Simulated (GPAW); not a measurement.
# Cu3N (Pm-3m): G0W0 with GPAW, start to end, part 2 of 2

How does a plane-wave GW calculation on Cu3N (Pm-3m) run from the first input to the gap?

GPAW 26.7.0; PBE and many-body steps on it, plane waves. Known limits of the many-body steps: not at the basis limit; d shell near the gap, gap tends to lie low; coarse k mesh.

So far. Step 3 (Bands along the symmetry lines): The gap is 0.170 eV, as in the run before at this level. Step 4 (Empty states on the mesh, 4×4×4 mesh, 300 bands): On this mesh the gap is 0.170 eV.

The database entry behind the starting cell differs from later determinations by our own check (0.1 to 0.3 % short, probably kX units), so it need not match the best structure at ambient conditions.

### Step 5. Screening and self-energy, 4×4×4 mesh, 290 bands, screening to 175 eV

Now the one-shot GW correction: screening in the RPA, then the self-energy of the levels asked for.

This step: G0W0 on PBE, plane waves, PAW.

run.py

```python
import json
import numpy as np
from gpaw.mpi import world
from gpaw.response.g0w0 import G0W0

gw = G0W0('full.gpw',
    filename='gw',
    kpts=[0, 7, 8, 9],
    bands=(17, 21),
    ecut=175,
    nbands=290,
    integrate_gamma='WS',
    ppa=True)
gw.calculate()
res = {mode: {k: v for k, v in r.items() if k != 'sigma_eskwn'}
       for mode, r in gw.all_results.items()}

if world.rank == 0:
    with open('result.json', 'w') as f:
        json.dump(res, f, default=lambda x: x.tolist())
```

Started as:

```bash
$ mpirun -n 8 gpaw python run.py
```

Numbers of over 12 decimals in the logs are rounded to 6 here.

Output:

```text
Using integrator: PointIntegrator
FrequencyGridDescriptor(from 0.000+0.000j to 0.000+27.211j eV, 2 points)
Nonperiodic BCs:  [False False False]
Using integrator: PointIntegrator
FrequencyGridDescriptor(from 0.000+0.000j to 0.000+27.211j eV, 2 points)
Nonperiodic BCs:  [False False False]
  ___  _ _ _
 |   || | | |
 | | || | | |
 |__ ||_____|
 |___|

BZ k-points: Symmetries present (total): 48

  [... matrices ...]
64 k-points: 4 x 4 x 4 Monkhorst-Pack grid + [1/8,1/8,1/8]
10 k-points in the irreducible part of the Brillouin zone
       k-points in crystal coordinates                weights
   0:     0.00000000    0.00000000    0.00000000          1/64
   1:     0.25000000    0.00000000    0.00000000          6/64
   2:     0.25000000    0.25000000    0.00000000         12/64
   3:     0.25000000    0.25000000    0.25000000          8/64
   4:     0.50000000    0.00000000    0.00000000          3/64
   5:     0.50000000    0.25000000    0.00000000         12/64
   6:     0.50000000    0.25000000    0.25000000         12/64
   7:     0.50000000    0.50000000    0.00000000          3/64
   8:     0.50000000    0.50000000    0.25000000          6/64
   9:     0.50000000    0.50000000    0.50000000          1/64

Distributing spins, k-points and bands (1 x 4 x 4) over 8 processes
Number of blocks: 1

Quasi particle states:
k-points (IBZ indices): [0, 7, 8, 9]
Band range: (17, 21)
  [... matrices ...]
Computational parameters:
Plane wave cut-off: 175 eV
Number of bands: 290
Coulomb cutoff: None
Broadening: 0.1 eV

fxc modes: GW
Kernel: RPA
Using Godby-Needs plasmon-pole approximation:
  Fitting energy: i*E0, E0 = 1.000 Hartree
Summing all q:

Calculating screened Coulomb potential
No Coulomb truncation
FrequencyGridDescriptor(from 0.000+0.000j to 0.000+27.211j eV, 2 points)
Removing empty qpoint cache files...

Calculating chi0 body with:
    Ground state adapter containing:
    Number of spins: 1
    Number of kpoints: 64
    Number of irreducible kpoints: 10
    Number of completely occupied states: 19
    Number of partially occupied states: 19
    Occupied states memory: 4.0078125 M / cpu

    Linear response parametrization:
    q_c: [0.0, 0.0, 0.0]
    Number of frequency points: 2
    Planewave cutoff: 175.0
    Number of bands: 290
    Number of planewaves: 257
    Broadening (eta): 1e-06
    comm.size: 8
    kncomm.size: 8
    blockcomm.size: 1

    Memory estimate of potentially large arrays:
        chi0_wGG: 2.015656 M / cpu
Integrating chi0 body.

Symmetries of q_c:
    Direct symmetries (Uq -> q): 48
    Indirect symmetries (TUq -> q): 0
In total 48 allowed symmetries.

  [... matrices ...]
10 groups of equivalent kpoints. 84.375% reduction.

Integral kind: response function
Integrating chi0 head and wings.

Symmetries of q_c:
    Direct symmetries (Uq -> q): 48
    Indirect symmetries (TUq -> q): 0
In total 48 allowed symmetries.

  [... matrices ...]
10 groups of equivalent kpoints. 84.375% reduction.

Integral kind: response function wings

Calculating chi0 body with:
    Ground state adapter containing:
    Number of spins: 1
    Number of kpoints: 64
    Number of irreducible kpoints: 10
    Number of completely occupied states: 19
    Number of partially occupied states: 19
    Occupied states memory: 4.0078125 M / cpu

    Linear response parametrization:
[... the further q-points ...]

Results:
f:      Occupation numbers
eps:     KS-eigenvalues [eV]
vxc:     KS vxc [eV]
exx:     Exact exchange [eV]
sigma:   Self-energies [eV]
dsigma:  Self-energy derivatives
Z:       Renormalization factors
qp:      QP-energies [eV]

k-point 0 (0): (0.000, 0.000, 0.000)                GW
band       f     eps     vxc     exx   sigma  dsigma       Z      qp
                                                                   GW
  17   1.000   3.715 -39.080 -49.278   9.904  -0.471   0.680   3.514
  18   1.000   3.758 -38.735 -48.486   9.406  -0.460   0.685   3.522
  19   0.000   6.565 -32.581 -30.247  -1.518  -0.372   0.729   7.160
  20   0.000  10.857 -18.411 -13.397  -4.534  -0.292   0.774  11.228

k-point 1 (7): (0.500, 0.500, 0.000)                GW
band       f     eps     vxc     exx   sigma  dsigma       Z      qp
                                                                   GW
  17   1.000   4.475 -34.392 -41.986   7.309  -0.412   0.708   4.273
  18   1.000   4.860 -32.931 -40.023   6.906  -0.401   0.714   4.728
  19   0.000   5.721 -15.946 -14.413  -1.758  -0.278   0.782   5.545
  20   0.000   9.122 -16.073 -10.348  -5.189  -0.281   0.781   9.540

k-point 2 (8): (0.500, 0.500, 0.250)                GW
band       f     eps     vxc     exx   sigma  dsigma       Z      qp
                                                                   GW
  17   1.000   4.635 -31.837 -38.502   6.368  -0.393   0.718   4.422
  18   1.000   5.270 -32.839 -39.125   6.108  -0.388   0.720   5.141
  19   0.000   5.973 -13.341 -11.022  -2.558  -0.263   0.792   5.783
  20   0.000   8.612 -18.808 -15.631  -2.992  -0.298   0.770   8.755

k-point 3 (9): (0.500, 0.500, 0.500)                GW
band       f     eps     vxc     exx   sigma  dsigma       Z      qp
                                                                   GW
  17   1.000   5.552 -33.250 -39.155   5.757  -0.384   0.723   5.444
  18   1.000   5.552 -33.250 -39.155   5.757  -0.384   0.723   5.444
  19   0.000   6.329 -10.370  -7.156  -3.464  -0.247   0.802   6.129
  20   0.000   6.329 -10.370  -7.156  -3.464  -0.247   0.802   6.129
```

Elapsed: 2.1 min, on 8 MPI ranks of Intel Xeon 6975P-C (Granite Rapids), shared host; peak memory 3 GiB; 17 min of CPU time.

This step gave:

```
G0W0 gap on the mesh                         : 0.1006 eV
least direct G0W0 gap on the computed points : 0.6421 eV
Z at the valence top                         : 0.7225
Z at the conduction bottom                   : 0.7825
starting gap on the mesh                     : 0.1697 eV
k of the valence top                         : 0.5, 0.5, 0.5
k of the conduction bottom                   : 0.5, 0.5, 0
```

The gap on the mesh goes from 0.17 eV to 0.10 eV, a correction of −0.07 eV.

Limits: finite bands, cutoff and mesh; d shell near the gap, gap tends to lie low; coarse k mesh. v1 is the top filled band, c1 the lowest empty one. Levels before and after the correction, in eV, zero at the valence-band top of each column:

```tsv
	conduction bottom	valence top
Kohn-Sham	0.17	0.00
G0W0	0.10	0.00
```

```tsv
	level	energy (eV)
Kohn-Sham	(0.5 0.5 0) v2	-1.077
Kohn-Sham	(0.5 0.5 0) v1	-0.691
Kohn-Sham	(0.5 0.5 0) c1	0.170
Kohn-Sham	(0.5 0.5 0) c2	3.570
Kohn-Sham	(0.5 0.5 0.5) v2-v1	0.000
Kohn-Sham	(0.5 0.5 0.5) c1-c2	0.777
G0W0	(0.5 0.5 0) v2	-1.171
G0W0	(0.5 0.5 0) v1	-0.716
G0W0	(0.5 0.5 0) c1	0.101
G0W0	(0.5 0.5 0) c2	4.096
G0W0	(0.5 0.5 0.5) v2-v1	0.000
G0W0	(0.5 0.5 0.5) c1-c2	0.685
```

### Step 6. Where the time went

Times are wall times on 8 MPI ranks of Intel Xeon 6975P-C (Granite Rapids), shared host, good to a factor of about two.

```tsv
step	time	share	memory (GiB)
ground state	8.5 s	5 %	1.3
bands along the symmetry lines	9 s	5 %	1.5
empty states on the mesh	19 s	12 %	3.1
screening and self-energy	2.1 min	78 %	3.0
```

### Step 7. Outcome

* PBE gap: 0.17 eV, indirect
* G0W0 gap on the mesh: 0.10 eV
* GW settings: 4×4×4 mesh, 290 bands, screening to 175 eV, Godby-Needs plasmon pole
* known limits: not at the basis limit; d shell near the gap, gap tends to lie low; coarse k mesh

In words: G0W0 moves the gap on the mesh from 0.17 eV to 0.10 eV (−0.07 eV), with Z of 0.72 and 0.78 at the edges. The dearest step here is «screening and self-energy». Bands and cutoff are finite, so the gap is not at the basis limit. The miss can reach some tenths of an eV and take either sign; the mesh is an error of its own. These stock PAW sets were not made for GW. The 4×4×4 mesh is coarse for this cell, which bears on the long-range parts of exchange and screening. A d shell, filled or nearly so, lies near the gap. One-shot GW converges very slowly in bands there, not always from below, and on a semilocal start the gap tends to come out low; starts rich in exact exchange can overshoot instead.

[Paths, hosts, dates, memory and timing lines, banners, echoed tables and standing remarks are left out of the program output.]

[Logs are printed without paths, hosts, clocks, repeated set-up lines and the standing remarks that a program may print on its own settings, such as how far it seeks lower states.]

[Runs of the session that timed out or met a known fault of the program may be left out.]

[Hosts, paths, dates, database ids (printed as entryN), source tags and the programs' standing remarks are cut or masked in the printed files.]
